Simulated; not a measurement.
# Ag_Mg in MgF2 (P4_2/mnm), charge +1, part 2 of 2

How does the lattice of MgF2 (P4_2/mnm) respond to Ag_Mg at charge +1, and which states lie at the filling edge? The model is a cell of 72 host atoms with 1 Mg taken out and 1 Ag put in.

Plane-wave PAW DFT, PBEsol; relaxation and single points of a defect supercell at fixed charge in a uniform background.

So far: Starting point; Geometry, PBEsol.

**3. Levels and charges at this geometry**

Level of this step: plane-wave PAW DFT, PBEsol; single point of a charged defect supercell on the structure relaxed with PBEsol; PAW set soft_1.

The relaxed structure is kept and the sampling changed to a 2×2×2 shifted mesh. This run also reports how far each state near the gap is spread.

The sampling is now a 2×2×2 shifted mesh.

Input file qp1.point/input.yaml:

```yaml
crystal:
  checkpoint: "../qp1.relax_smeared.run"
  host: checkpoint
total_charge: 1
basis:
  ecutwfc: 420
  xc_grid: 2
hamiltonian:
  xc: pbesol
  pseudopotentials: { kind: paw, paw: { folder: soft_1 }, xc_functional: pbe }
kpoints:
  mp_grid: { grid: [2, 2, 2], shift: [0.5, 0.5, 0.5] }
scf:
  occupations: { method: fermi_dirac, width: 0.01 }
  max_iter: 80
output:
  forces: true
  eigenvalues: true
  charged_corrections:
    epsilon: [2.03, 2.03, 2.06]
    static_epsilon: [5.73, 5.73, 4.84]
    defect_position: [0.5, 0.5, 0.666667]
  eigenstates: { localisation: true }
  populations: true
  band_densities: [{ bands: [v1, v1] }, { bands: [c1, c1] }]
  write_density: true
  write_potential: true
  volumetric_format: npy
checkpoint:
  read: "../qp1.relax_smeared.run"
  write: "../qp1.point.run"
  compress: false
  write_wavefunctions: false
  write_every: 100000
```

The run is started by

```sh
dft run input.yaml --threads 4 --pin off --max-ram 15073MiB --backend cpu --events-out ev --progress --plain --runs-dir out
```

Numbers of over 12 decimals in the logs are rounded to 6 here.

The log of the run:

```text
[...]
crystal.checkpoint: the structure is that of <dir>, a `relax` run, at its step 6: its result, under pbesol at a charge of 1 e; 72 atoms read, 0 with a starting moment; crystal.structure_sha256 for this input is
[...]
Crystal: 72 atoms, lattice volume = 791.292 Å³
Basis set: ecut = 420 eV, 15483 PW (Γ), exchange–correlation on 128×128×128 points (8 copies of the dense FFT grid, shifted against one another)
Bands: 364, of which v1, the nominal top of the filled ones, is band 292 counted from 1 (291 counted from 0)
Symmetry: 1 space group operations
[...]
k-points: 4 of 8 (time reversal used)
[...]
Stability of the state it starts from, as read at its close in the unpolarized treatment: not read negative (Ritz values of 1 − χ₀K, real part plus size of imaginary part, from 1.1 to 1.2, by its mixing steps under no symmetry)
[...]
iter 1 solved again at ethr=1.32e-8 eV; its pass at ethr=3.10e-3 eV (dr2=7.72e-5 eV) is discarded
[...]
SCF iter   6: F=-90036.373687 eV  HF=-90036.373687 eV  |F-HF|=4.19e-8  |Δ(HF+E_count)|=   1.42e-8  Δρ=3.01e-6  dr2=5.90e-8  ethr=1.71e-11  ⟨swp⟩=7.0  Hψ=8353  notcnv=0
SCF 1 converged in 6 iterations: F = -90036.373687 eV  dr2 = 5.90e-8
[...]
SCF converged after 6 iterations
Free energy (F): -90036.373687 eV
[...]
Internal energy: -90036.372405 eV  (E = F + TS)
E sigma→0 (E₀):  -90036.373046 eV
Entropy (-TS):   -0.001283 eV (-0.018 meV/atom)
Fermi energy:    3.194780 eV
[...]
--- Forces (eV/Å), atoms counted from 1 ---
  atom   1  Mg     0.00070488     0.00007870    -0.00027782
  atom   2  Mg    -0.00045289     0.00087635    -0.00475759
  [... 12 atoms left out ...]
  atom  15  F      0.00021755     0.00043110    -0.00090268
  [... 12 atoms left out ...]
  atom  28  F     -0.00340720     0.00388835    -0.00221336
  [... 4 atoms left out ...]
  atom  33  F     -0.00020619    -0.00118313    -0.00042421
  atom  34  F     -0.00374921     0.00410562     0.00162506
  [... 13 atoms left out ...]
  atom  48  F      0.00369228    -0.00150200     0.00138433
  [... 5 atoms left out ...]
  atom  54  F      0.00331899    -0.00336626    -0.00066359
  [... 1 atom left out ...]
  atom  56  Mg     0.00001381    -0.00197841     0.01351154
  [... 5 atoms left out ...]
  atom  62  Mg    -0.00034394     0.00052950    -0.01340336
  [... 5 atoms left out ...]
  atom  68  Ag     0.00141737    -0.00045990    -0.00151584
  [... 2 atoms left out ...]
  atom  71  F     -0.00277714    -0.00266283     0.00124738
  [... 1 atom left out ...]
  max |Σ_I F_I| component: 4.60e-6 eV/Å
[...]
F Makov-Payne    = n/a  (the rows are of the electrons' constant alone; dft place-levels tells what screens the charge)
[...]
--- Band table (eV) ---
[...]
[... further k-points left out ...]
--- Löwdin populations: 72 sites ---
  site symbol       q [e]
     0     Mg      8.3423
     1     Mg      8.3410
  [... 12 atoms left out ...]
    14      F      7.5298
  [... 12 atoms left out ...]
    27      F      7.6659
  [... 4 atoms left out ...]
    32      F      7.7748
    33      F      7.6769
  [... 13 atoms left out ...]
    47      F      7.6769
  [... 5 atoms left out ...]
    53      F      7.6659
  [... 1 atom left out ...]
    55     Mg      8.3420
  [... 5 atoms left out ...]
    61     Mg      8.3420
  [... 5 atoms left out ...]
    67     Ag     17.4748
  [... 2 atoms left out ...]
    70      F      7.5300
  [... 1 atom left out ...]
  spilling = 0.004198 (of n_electrons = 584.000000)
--- Band densities, each state counted as filled ---
  window                                       electrons  max residual (eV)  cut levels
  bands: [v1, v1]                               2.000000            7.4e-10           0
  bands: [c1, c1]                               2.000000             3.3e-7           0
```

The job ended after 98 s (4 threads of Arm Neoverse V1, shared host; peak memory 5 GiB; 6.4 min of CPU time).

Under PBEsol at a 2×2×2 shifted mesh the largest force component on this structure is 0.01 eV/Å.

States next to the filling edge at the first k-point, on the run's own zero (eigenstates.tsv). The participation number counts the atoms that a state is spread over, of 72; bands count from 0.

```csv
spin,band,energy (eV),occupation,participation,largest share on,share
both,286,2.119,2.00,27.3,F33,0.06
both,287,2.160,2.00,33.4,F23,0.05
both,288,2.179,2.00,21.0,F4,0.08
both,289,2.246,2.00,19.9,F21,0.07
both,290,2.398,2.00,34.9,F40,0.05
both,291,3.143,1.99,4.1,Ag68,0.43
both,292,3.248,0.01,4.0,Ag68,0.45
both,293,9.707,0.00,41.3,Ag68,0.08
both,294,10.721,0.00,37.9,Ag68,0.09
both,295,11.192,0.00,55.3,F53,0.03
both,296,11.226,0.00,59.8,F3,0.03
```

Under PBEsol at the first k-point of a 2×2×2 shifted mesh, the highest filled state is spread over 4 of 72 atoms, and the lowest empty one, 0.11 eV above it, is spread over 4 of 72 atoms.

Löwdin populations of the atoms near the centre, and their excess over far atoms of the same element, which can also hold differences between inequivalent host sites (the log counts sites from 0):

```csv
atom,distance from the centre (Å),electrons,excess
Ag68,0.00,17.475,-
F71,1.91,7.530,-0.243
F15,1.91,7.530,-0.244
F28,2.14,7.666,-0.107
F54,2.15,7.666,-0.107
F48,2.17,7.677,-0.096
F34,2.17,7.677,-0.096
Mg62,3.13,8.342,0.000
```

Smooth density of the highest filled band in the ab plane at fractional z = 0.667, through the centre, with atoms of Mg and F and Ag within 0.45 Å of it.

Values in units of 1e-1 Å⁻³, 13 rows by 16 columns, each cell a mean:
```
 0.0  0.0  0.0  0.0  0.0  0.0  0.0  0.0  0.0  0.0  0.0  0.0  0.0  0.0  0.0  0.0
 0.0  0.0  0.0  0.0  0.0  0.0  0.0  0.0  0.0  0.0  0.0  0.0  0.0  0.0  0.0  0.0
 0.0  0.0  0.0  0.0  0.0  0.0  0.0  0.0  0.0  0.0  0.0  0.0  0.0  0.0  0.0  0.0
 0.0  0.0  0.0  0.0  0.0  0.0  0.0  0.0  0.0  0.0  0.0  0.0  0.0  0.0  0.0  0.0
 0.0  0.0  0.0  0.0  0.0  0.0  0.0  0.0  0.0  0.0  0.0  0.0  0.0  0.0  0.0  0.0
 0.0  0.0  0.0  0.0  0.0  0.0  0.0  1.3  0.8 -0.1  0.0  0.0  0.0  0.0  0.0  0.0
 0.0  0.0  0.0  0.0  0.0  0.0  0.0  3.0  5.9  0.4  0.0  0.0  0.0  0.0  0.0  0.0
 0.0  0.0  0.0  0.0  0.0  0.0  0.0  0.0  0.5  0.0  0.0  0.0  0.0  0.0  0.0  0.0
 0.0  0.0  0.0  0.0  0.0  0.0  0.0  0.0  0.0  0.0  0.0  0.0  0.0  0.0  0.0  0.0
 0.0  0.0  0.0  0.0  0.0  0.0  0.0  0.0  0.0  0.0  0.0  0.0  0.0  0.0  0.0  0.0
 0.0  0.0  0.0  0.0  0.0  0.0  0.0  0.0  0.0  0.0  0.0  0.0  0.0  0.0  0.0  0.0
 0.0  0.0  0.0  0.0  0.0  0.0  0.0  0.0  0.0  0.0  0.0  0.0  0.0  0.0  0.0  0.0
 0.0  0.0  0.0  0.0  0.0  0.0  0.0  0.0  0.0  0.0  0.0  0.0  0.0  0.0  0.0  0.0
```
Columns run along a (9.3 Å), rows up along b (9.3 Å). Atoms in or near the plane, at fractional coordinates: Mg at (0.00, 0.00), F at (0.35, 0.35), F at (0.16, 0.16), Mg at (0.00, 0.50), F at (0.35, 0.85), F at (0.15, 0.65), Mg at (0.50, 0.00), F at (0.85, 0.35), F at (0.65, 0.15), Ag at (0.50, 0.50), F at (0.84, 0.84), F at (0.65, 0.65).

Smooth density of the lowest empty band in the ab plane at fractional z = 0.667, through the centre, with atoms of Mg and F and Ag within 0.45 Å of it.

Values in units of 1e-1 Å⁻³, 13 rows by 16 columns, each cell a mean:
```
0.0 0.0 0.0 0.0 0.0 0.0 0.0 0.0 0.0 0.0 0.0 0.0 0.0 0.0 0.0 0.0
0.0 0.0 0.0 0.0 0.0 0.0 0.0 0.0 0.0 0.0 0.0 0.0 0.0 0.2 0.1 0.0
0.0 0.0 0.0 0.0 0.0 0.0 0.0 0.0 0.0 0.0 0.0 0.0 0.0 0.2 0.0 0.0
0.0 0.0 0.0 0.0 0.0 0.0 0.0 0.0 0.0 0.0 0.8 0.6 0.1 0.0 0.0 0.0
0.0 0.0 0.0 0.0 0.0 0.0 0.0 0.0 0.0 1.5 4.7 1.0 0.1 0.0 0.0 0.0
0.0 0.0 0.0 0.0 0.0 0.0 0.1 1.1 5.2 2.2 0.7 0.0 0.0 0.0 0.0 0.0
0.0 0.0 0.0 0.0 0.0 0.0 0.6 7.4 7.4 1.3 0.0 0.0 0.0 0.0 0.0 0.0
0.0 0.0 0.0 0.0 0.0 1.1 1.9 2.9 0.7 0.3 0.0 0.0 0.0 0.0 0.0 0.0
0.0 0.0 0.0 0.0 0.5 3.5 2.2 0.1 0.0 0.0 0.0 0.0 0.0 0.0 0.0 0.0
0.0 0.0 0.0 0.0 0.2 0.4 0.1 0.0 0.0 0.0 0.0 0.0 0.0 0.0 0.0 0.0
0.0 0.0 0.2 0.2 0.0 0.0 0.0 0.0 0.0 0.0 0.0 0.0 0.0 0.0 0.0 0.0
0.0 0.1 0.2 0.0 0.0 0.0 0.0 0.0 0.0 0.0 0.0 0.0 0.0 0.0 0.0 0.0
0.0 0.0 0.0 0.0 0.0 0.0 0.0 0.0 0.0 0.0 0.0 0.0 0.0 0.0 0.0 0.0
```
Columns run along a (9.3 Å), rows up along b (9.3 Å). Atoms in or near the plane, at fractional coordinates: Mg at (0.00, 0.00), F at (0.35, 0.35), F at (0.16, 0.16), Mg at (0.00, 0.50), F at (0.35, 0.85), F at (0.15, 0.65), Mg at (0.50, 0.00), F at (0.85, 0.35), F at (0.65, 0.15), Ag at (0.50, 0.50), F at (0.84, 0.84), F at (0.65, 0.65).

Valence density in the ab plane at fractional z = 0.667, through the centre, with atoms of Mg and F and Ag within 0.45 Å of it. It is the smooth field of the valence electrons, not physical close to the nuclei.

Ten steps, logarithmic in the rise over the least value, from '_' (0 e/Å³) to '@' (23 e/Å³), each cell a mean:
```
%%**..______________..--%%%%**..________________--##
--..__________..::--::..::--..__________..::--::..::
____________..--**##++::..____________..--****++::__
____________..==##%%**--..____________..==%%%%**--__
____________..--++**++::______________..--****++::__
______..........::--::..________....____..----::____
____::====--..________________::====::..____________
__..==##%%**::______________..==####++::____________
__..==##%%**--__________....::++%%%%++::____________
....--++++==..________::====--==++**==..____________
##==..::::..________::++####**--::::..__________::**
@@##::______________::**@@@@%%==..______________==%%
%%**..__________....::++%%@@##==..__________....--##
==::__________..--==----++**++::________..------..--
______________--**##**--::::..________..--**##++::..
____________..--##%%##--..____________..==##%%**--__
______________::++**++::______________..--****++::__
______......__....::..__________..........::::::____
____::==++==::________________::==++--..____________
__..==##%%**--..____________..==####**::____________
__..==##%%**--______________..==##%%**::____________
....::==++--..____________....--++++--..____________
**==........__________..++**==........__________..++
@@##::________________==@@@@##..________________==@@
```
Columns run along a (9.3 Å), rows up along b (9.3 Å). Atoms in or near the plane, at fractional coordinates: Mg at (0.00, 0.00), F at (0.35, 0.35), F at (0.16, 0.16), Mg at (0.00, 0.50), F at (0.35, 0.85), F at (0.15, 0.65), Mg at (0.50, 0.00), F at (0.85, 0.35), F at (0.65, 0.15), Ag at (0.50, 0.50), F at (0.84, 0.84), F at (0.65, 0.65).

From the caveats of place-levels on the PBEsol run of this state at a 2×2×2 shifted mesh, each cut to its opening words:

- charge +1: its alignment with the host at atomic sites is doubtful: the mean over the far sites moves by +0.1144 eV from their farther parts to their nearer, more than [...]
- charge +1: its displacements don't fall off away from the defect: farther atoms stand 0.013 Å off the host's places

**4. What came out**

| Quantity | Value |
| --- | --- |
| charge | +1 |
| total moment | none, the run has no spin polarisation |
| energy over the lowest state of this charge, uncorrected | 0.35 eV |
| energy gained in the first finished relaxation of this state as set up | 1.57 eV, from the randomly displaced start |
| largest displacement from the ideal sites | 0.17 Å |
| neighbours of Ag68 | F 1.91, F 1.91, F 2.15, F 2.15, F 2.17, F 2.17 Å |
| correction by place-levels, image charge and alignment (PBEsol) | 0.61 eV |
| move of Ag68 off its site | 0.00 Å |
| highest filled state at the first k-point | spread over 4 of 72 atoms |
| lowest empty state at the first k-point | 0.11 eV above it, spread over 4 of 72 atoms |

In words: At charge +1 the cell relaxes by 1.57 eV from its start (a figure that depends in part on that start) in its first finished relaxation; after the last one (PBEsol) atoms stand up to 0.17 Å from the ideal sites; at the first k-point the highest filled state is spread over 4 of 72 atoms and the lowest empty one lies 0.11 eV above it. place-levels (PBEsol) holds charge +1 at 2 μB (lowest) and 0 μB (0.35 eV over the lowest), and puts (+1/0) at 0.97 eV above the valence top, with a gap of 6.89 eV. Another run of this charge, with another spin or start, lies 0.35 eV lower under PBEsol at a 2×2×2 shifted mesh, so this is not the ground state. The energy fell by 1.570 eV from the randomly displaced start; against the sites as typed, F48 ends farthest off, by 0.17 Å, once the mean shift is taken out. Fixed occupations did not converge here, and a width of 0.01 eV did. Limits: PBEsol makes the gap too small and tends to spread out bound carriers; spin–orbit coupling, which can matter with heavy atoms, is left out.

[Logs are printed without paths, hosts, clocks, repeated set-up lines and the standing remarks that a program may print on its own settings, such as how far it seeks lower states.]

[Hosts, paths, dates, database ids (printed as entryN), source tags and the programs' standing remarks are cut or masked in the printed files.]

[A defect's name tells the site on which it was built; relaxed atoms can leave that site.]

[For some hosts the program warned that the k-mesh of the response run may be too coarse for force constants and the static dielectric constant; such warnings are not shown here.]
